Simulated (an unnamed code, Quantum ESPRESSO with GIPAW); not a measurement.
## BaS: NMR parameters from first principles

Aim: the magnetic shielding of every site in BaS.

Calculated with Quantum ESPRESSO with GIPAW 8.0dev (patched build); DFT, PBE, plane-wave PAW (pslibrary 1.0.0 recipes), scalar-relativistic, GIPAW; a patched development version of the program.

**1. The starting structure**

It takes space group Fm-3m (No. 225, cubic). The conventional cell has a = 6.388 Å, b = 6.388 Å, c = 6.388 Å, α = 90.00°, β = 90.00°, γ = 90.00°. Ba has 6 S at 3.19 Å nearest. S has 6 Ba at 3.19 Å nearest. Farther neighbours and most contacts between anions are not listed.

The cell is an entry of the Crystallography Open Database.

**2. The SCF step**

The shielding is a linear response of the occupied states, which this run provides. It is converged far beyond what an energy needs, since the response uses the wavefunctions themselves. No empty states are asked for: the response is solved without them. The mesh has a spacing of 0.22 Å⁻¹ at most. The PAW files were made with ld1.x from the pslibrary 1.0.0 recipes, with GIPAW reconstruction switched on.

File scf.in:

```
&control
  calculation = 'scf'
  prefix = 'x'
  outdir = './tmp/'
  pseudo_dir = './'
/
&system
  ibrav = 0
  nat = 2
  ntyp = 2
  ecutwfc = 55
  ecutrho = 330
  nbnd = 8
/
&electrons
  conv_thr = 1.0d-10
  mixing_beta = 0.7
  electron_maxstep = 100
/
ATOMIC_SPECIES
  Ba 137.327 Ba.pbe-spn-kjpaw_psl.1.0.0-gipaw.UPF
  S 32.060 S.pbe-n-kjpaw_psl.1.0.0-gipaw.UPF
CELL_PARAMETERS angstrom
  0.00000000 3.19375000 3.19375000
  3.19375000 0.00000000 3.19375000
  3.19375000 3.19375000 0.00000000
ATOMIC_POSITIONS crystal
  Ba 0.00000000 0.00000000 0.00000000
  S 0.50000000 0.50000000 0.50000000
K_POINTS automatic
  8 8 8 0 0 0
```

On the command line:

```bash
> mpirun -np 4 pw.x -nk 4 -in scf.in > scf.out
```

Log:

```text
[...]
as large as its charge; the limit is 4.5
     Functions over the limit replaced by smooth ones with the moment of the charge, as mend_augmentation asks: 4
     This moves results (see INPUT_PW). Waves and levels in the save fit builds from 8.0dev_s219 on
     using ibrav=0 with symmetry is DISCOURAGED, use correct ibrav instead

     bravais-lattice index     =            0
     lattice parameter (alat)  =       8.5352  a.u.
     unit-cell volume          =     439.6725 (a.u.)^3
     number of atoms/cell      =            2
     number of atomic types    =            2
     number of electrons       =        16.00
     number of Kohn-Sham states=            8
     kinetic-energy cutoff     =      55.0000  Ry
     charge density cutoff     =     330.0000  Ry
     scf convergence threshold =      1.0E-10
     mixing beta               =       0.7000
     number of iterations used =            8  plain     mixing
     Exchange-correlation= SLA-PW-PBX-PBC
                           (   1   4   3   4   0   0   0)
[...]
Ba               10.00   137.32700     Ba( 1.00)
     S                 6.00    32.06000     S ( 1.00)

     48 Sym. Ops., with inversion, found
[...]
number of k points=    29
[...]
Dense  grid:    44399 G-vectors     FFT dimensions: (  50,  50,  50)

     Smooth grid:    24213 G-vectors     FFT dimensions: (  45,  45,  45)

     Initial potential from superposition of free atoms

     starting charge      15.9830, renormalised to      16.0000
     Starting wfcs are    9 randomized atomic wfcs

     Self-consistent Calculation

     iteration #  1     ecut=    55.00 Ry     beta= 0.70
     Davidson diagonalization with overlap
     ethr =  1.00E-02,  avg # of iterations =  1.9

     total energy              =    -502.67954741 Ry
     estimated scf accuracy    <       0.17856217 Ry

     iteration #  2     ecut=    55.00 Ry     beta= 0.70
     Davidson diagonalization with overlap
     ethr =  1.12E-03,  avg # of iterations =  3.9

     total energy              =    -502.74742042 Ry
     estimated scf accuracy    <       0.15373558 Ry

     iteration #  3     ecut=    55.00 Ry     beta= 0.70
     Davidson diagonalization with overlap
     ethr =  9.61E-04,  avg # of iterations =  2.0

     total energy              =    -502.77040697 Ry
     estimated scf accuracy    <       0.00357287 Ry

[...]
total energy              =    -502.77417250 Ry
[...]
iteration # 14     ecut=    55.00 Ry     beta= 0.70
     Davidson diagonalization with overlap
     ethr =  8.97E-13,  avg # of iterations =  2.0

     total energy              =    -502.77417250 Ry
     estimated scf accuracy    <          1.4E-10 Ry

     iteration # 15     ecut=    55.00 Ry     beta= 0.70
     Davidson diagonalization with overlap
     ethr =  8.78E-13,  avg # of iterations =  2.2

     End of self-consistent calculation
     [one-electron energies left out]

!    total energy              =    -502.77417250 Ry
     total all-electron energy =    -17069.968266 Ry
     estimated scf accuracy    <          9.0E-12 Ry

     The total energy is the sum of the following terms:
     one-electron contribution =      -3.01341805 Ry
     hartree contribution      =       9.27632979 Ry
     xc contribution           =     -25.46395486 Ry
     ewald contribution        =     -62.49130840 Ry
     one-center paw contrib.   =    -421.08182098 Ry

     convergence has been achieved in  15 iterations
[...]
JOB DONE.
```

Run time: 14 s. Hardware: 4 MPI ranks of Arm Neoverse V1, shared host; peak memory 0.54 GiB; 57 s of CPU time.

It converged in 15 cycles to an estimated accuracy of 9e-12 Ry, on 29 irreducible k-points.

**3. GIPAW: job nmr**

The job finds the current that a weak uniform field induces (applied as a long wave, q_gipaw) and the field that this current makes at each nucleus. On atoms with p or d valence electrons much of the paramagnetic part arises close to the nucleus, where the PAW partial waves rebuild the true states. pawproj makes the reconstruction use the PAW data sets' own projectors.

File nmr.in:

```
&inputgipaw
  job = 'nmr'
  prefix = 'x'
  tmp_dir = './tmp/'
  restart_mode = 'from_scratch'
  verbosity = 'low'
  q_gipaw = 0.01
  spline_ps = .true.
  conv_threshold = 1.0d-14
  use_nmr_macroscopic_shape = .false.
  pawproj(1) = .true.
  pawproj(2) = .true.
/
```

On the command line:

```bash
> mpirun -np 4 gipaw.x -in nmr.in > nmr.out
```

Log:

```text
[banner, memory and clock lines left out]
[a note of our patched build left out]

     Parallelizing q-star over 1 images

     IMPORTANT: XC functional enforced from input :
     Exchange-correlation= PBE
                           (   1   4   3   4   0   0   0)
     Any further DFT definition will be discarded
     Please, verify this is what you really want

     In Ba.pbe-spn-kjpaw_psl.1.0.0-gipaw.UPF the largest augmentation function (projectors 4 and 5, L = 2) is 15.9 times
     as large as its charge; the limit is 4.5
     Functions over the limit replaced by smooth ones with the moment of the charge, as in the saved run: 4

[...]
projs nearly linearly dependent: l=0  n1,n2= 1, 2  s=  0.99046270
[...]
alpha_pv=     52.0796 eV

     spline_ps is .false., expect some extrapolation errors

     q-space interpolation up to    66.00 Rydberg

     GIPAW job: nmr
     NMR macroscopic correction: no
[...]
Computing the magnetic susceptibility     isolve=0    ethr=  0.1000E-13
     Starting from scratch
     k-point #    1 of    29      pool #  1    cpu time:       1.0
[...]
End of magnetic susceptibility calculation

     f-sum rule (1st term):
           -19.3236         -0.0000         -0.0000
            -0.0000        -19.3236         -0.0000
            -0.0000         -0.0000        -19.3236

     f-sum rule (2nd term):
             0.1915         -0.0000         -0.0000
            -0.0000          0.1915         -0.0000
            -0.0000         -0.0000          0.1915

     f-sum rule (should be   -19.1320):
           -19.1321         -0.0000         -0.0000
            -0.0000        -19.1321         -0.0000
            -0.0000         -0.0000        -19.1321

[... susceptibilities left out ...]
     Contributions to the NMR chemical shifts: -------------------------------

     Macroscopic shape contribution in ppm:                    0.00
             0.0000          0.0000          0.0000
             0.0000          0.0000          0.0000
             0.0000          0.0000          0.0000

     Core contribution in ppm:

     Atom  1  Ba  pos: (  0.000000  0.000000  0.000000)  core sigma:        6129.78
     Atom  2  S   pos: (  0.707107  0.707107  0.707107)  core sigma:         979.79

     Bare contribution in ppm:

     Atom  1  Ba  pos: (  0.000000  0.000000  0.000000)  bare sigma:          78.91
[...]
Atom  2  S   pos: (  0.707107  0.707107  0.707107)  bare sigma:          -7.22
[...]
Diamagnetic contribution in ppm:

     Atom  1  Ba  pos: (  0.000000  0.000000  0.000000)  dia sigma:         -38.71
[...]
Atom  2  S   pos: (  0.707107  0.707107  0.707107)  dia sigma:          -5.41
[...]
Paramagnetic contribution in ppm:

     Atom  1  Ba  pos: (  0.000000  0.000000  0.000000)  para sigma:       -4205.28
[...]
Atom  2  S   pos: (  0.707107  0.707107  0.707107)  para sigma:       -1011.76
[...]
Paramagnetic US occ-occ contribution in ppm:

     Atom  1  Ba  pos: (  0.000000  0.000000  0.000000)  para_oo sigma:          -6.29
[...]
Atom  2  S   pos: (  0.707107  0.707107  0.707107)  para_oo sigma:           2.66
[...]
Paramagnetic US L_R Q_R contribution in ppm:

     Atom  1  Ba  pos: (  0.000000  0.000000  0.000000)  para_lq sigma:        2484.96
[...]
Atom  2  S   pos: (  0.707107  0.707107  0.707107)  para_lq sigma:         133.77
[...]
Total NMR chemical shifts in ppm: ---------------------------------------
     (adopting the Simpson convention for anisotropy and asymmetry)-----------

     Atom  1  Ba  pos: (  0.000000  0.000000  0.000000)  Total sigma:        4443.37
          4443.3711         -0.0000         -0.0000
             0.0000       4443.3711          0.0000
             0.0000          0.0000       4443.3711

     Ba      1    anisotropy:      0.00    eta:    0.0000
[...]
Atom  2  S   pos: (  0.707107  0.707107  0.707107)  Total sigma:          91.83
            91.8333          0.0000          0.0000
             0.0000         91.8333          0.0000
             0.0000          0.0000         91.8333

     S       2    anisotropy:      0.00    eta:    0.0000
[...]
```

The job ended after 2.2 min (4 MPI ranks; peak memory 0.33 GiB; 8.9 min of CPU time).

The f-sum rule is met to 1.0e-4 of 19.1 (5.2e-4 %). Converged shieldings require that this miss be small, but a small miss does not prove them. This build smooths some augmentation functions of the files as it reads them, which, it says, moves results; by how much was not measured here.

From the symmetric part of each tensor, with principal values σ11 ≤ σ22 ≤ σ33: σ_iso is their mean, the span is σ33 − σ11 and the skew 3(σ_iso − σ22)/span. (gipaw.x prints an anisotropy in another convention.)

```tsv
site	atom no.	atoms in cell	σ_iso (ppm)	span (ppm)	skew
Ba	1	1	4443	0	-
S	2	1	91.8	0.0	-
```

The macroscopic shape term is switched off. For a spherical sample the valence susceptibility of this run would add about 7 ppm to every site, a rough estimate, since the susceptibility converges slowly and lacks part of the PAW terms. Differences within the crystal don't depend on it, but shieldings of different compounds can't be compared to better than a few ppm without it.

Ba and S sit on cubic site symmetry, where the tensor must be isotropic.

How the isotropic values are made up (ppm). The core part is that of the free atom's core; bare is the current of the smooth valence states; the last two are what the PAW spheres add to the diamagnetic and the paramagnetic current:

```tsv
site	core	bare	reconstruction, dia	reconstruction, para
Ba	6129.8	78.9	-38.7	-1726.6
S	979.8	-7.2	-5.4	-875.3
```

The quadrupolar nuclei (137Ba and 33S) sit on sites where the field gradient vanishes by symmetry, so they have no quadrupolar coupling.

**4. From shieldings to shifts**

Covalently bonded atoms count as neighbours within 1.18 times the sum of their radii. Otherwise a cation's neighbours lie within 1.2 times its shortest bond (1.3 for large cations, each anion's radius taken off where they differ), and an anion's are the cations that count it.

```tsv
site	atom no.	atoms in cell	surroundings	bonds (Å)	σ_iso (ppm)
Ba	1	1	BaS6	3.194	4443
S	2	1	bound to Ba6	3.194	91.8
```

**5. What the settings change**

Each row names what was changed: another mesh tests the sampling of the zone; another functional shows how far the paramagnetic term hangs on the exchange-correlation form; another cutoff tests the basis.

Changes of σ_iso (ppm) against the run above (PBE, cutoffs 55 and 330 Ry, mesh 8×8×8, 9.9 min). Times are CPU times of pw.x and gipaw.x together, on 4 MPI ranks of Arm Neoverse V1, shared host; on a shared host they are rough. A run is marked as doubtful where the f-sum miss passes 0.015 electrons, or that much for each three atoms in larger cells (with Tl, Pb, Hg, Bi or Sn a third of that, or a mesh spacing over 0.26 Å⁻¹), or where the susceptibility is unphysically large.

```tsv
run	CPU time	f-sum miss	Ba	S
mesh 10×10×10	16 min	5.0e-4	+0.9	+0.2
LDA	9.6 min	5.0e-4	-115.2	-98.6
cutoffs 40 and 240 Ry (coarse on purpose)	5.4 min	0.0016	+0.8	-0.2
mesh 5×5×5 (marked)	3.8 min	0.025	-21.2	+1.0
Wu-Cohen	9.8 min	3.0e-4	-55.1	-50.2
cutoffs 70 and 420 Ry	11 min	5.0e-4	+0.2	-0.0
```

The largest move is -115.2 ppm, on Ba, from LDA.

**6. A bad input**

For contrast, the same job on a spoilt input.

scf.in, as its differences from that of step 2:

```diff
@@ -17,3 +17,3 @@
   mixing_beta = 0.7
-  electron_maxstep = 100
+  electron_maxstep = 5
 /
```

On the command line:

```bash
> mpirun -np 4 pw.x -nk 4 -in scf.in > scf.out
```

Log:

```text
[banner, memory and clock lines left out]
[...]
as large as its charge; the limit is 4.5
     Functions over the limit replaced by smooth ones with the moment of the charge, as mend_augmentation asks: 4
     This moves results (see INPUT_PW). Waves and levels in the save fit builds from 8.0dev_s219 on
     using ibrav=0 with symmetry is DISCOURAGED, use correct ibrav instead

     bravais-lattice index     =            0
     lattice parameter (alat)  =       8.5352  a.u.
     unit-cell volume          =     439.6725 (a.u.)^3
     number of atoms/cell      =            2
     number of atomic types    =            2
     number of electrons       =        16.00
     number of Kohn-Sham states=            8
     kinetic-energy cutoff     =      55.0000  Ry
     charge density cutoff     =     330.0000  Ry
     scf convergence threshold =      1.0E-10
     mixing beta               =       0.7000
     number of iterations used =            8  plain     mixing
     Exchange-correlation= SLA-PW-PBX-PBC
[...]
total energy              =    -502.67954741 Ry
     estimated scf accuracy    <       0.17856217 Ry

     iteration #  2     ecut=    55.00 Ry     beta= 0.70
     Davidson diagonalization with overlap
     ethr =  1.12E-03,  avg # of iterations =  3.9

     total energy              =    -502.74742042 Ry
     estimated scf accuracy    <       0.15373558 Ry

     iteration #  3     ecut=    55.00 Ry     beta= 0.70
     Davidson diagonalization with overlap
     ethr =  9.61E-04,  avg # of iterations =  2.0

     total energy              =    -502.77040697 Ry
     estimated scf accuracy    <       0.00357287 Ry

     iteration #  4     ecut=    55.00 Ry     beta= 0.70
     Davidson diagonalization with overlap
     ethr =  2.23E-05,  avg # of iterations =  4.5

     total energy              =    -502.77284553 Ry
     estimated scf accuracy    <       0.00515282 Ry

     iteration #  5     ecut=    55.00 Ry     beta= 0.70
     Davidson diagonalization with overlap
     ethr =  2.23E-05,  avg # of iterations =  2.7

     total energy              =    -502.77414067 Ry
     estimated scf accuracy    <       0.00006659 Ry

     End of self-consistent calculation

     convergence NOT achieved after   5 iterations: stopping

     XML data file, charge density
```

It took 5.6 s on 4 MPI ranks; peak memory 0.52 GiB.

The SCF did not converge, so no response was computed. The fault: too few SCF iterations. 

**7. Summary of results**

```yaml
137ba_shielding_without_shape_term: 4443 ppm
33s_shielding_without_shape_term: 91.8 ppm
```

In words: 137Ba has one site (BaS6), with isotropic shielding 4443 ppm (shape term left out). A shift needs a reference, δ = σ_ref − σ, fixed on measured compounds; for 137Ba of this kind at this level too few were at hand, or they scattered too widely about a line, so none is given. Going to mesh 10×10×10 changes no isotropic shielding by more than 0.92 ppm, so the main run is converged in that respect. Going to cutoffs 70 and 420 Ry changes no isotropic shielding by more than 0.22 ppm, so the main run is converged in that respect. The cheaper run with cutoffs 40 and 240 Ry takes about 55 % of the time and is off by 0.77 ppm on Ba. The largest change with the functional is 115.2 ppm in absolute shielding; part of that drops out once each functional has its own reference line. Spin-orbit coupling is missing, which matters for Ba. The scalar-relativistic files are used with non-relativistic response operators, which weighs most on the heavy atoms' own shieldings. This build of gipaw.x prints that it is not audited and that its numbers are no references by themselves. It also reports spline_ps as false although the input sets it; why was not traced.

[Banner, clock, file and message-heading lines were taken out of the pw.x and gipaw.x logs.]

[Logs are printed without paths, hosts, clocks, repeated set-up lines and the standing remarks that a program may print on its own settings, such as how far it seeks lower states.]

[Hosts, paths, dates, database ids (printed as entryN), source tags and the programs' standing remarks are cut or masked in the printed files.]

[Where no reference line passes its bar on scatter, no shift is given, so a measured shift of this compound may stand uncompared.]
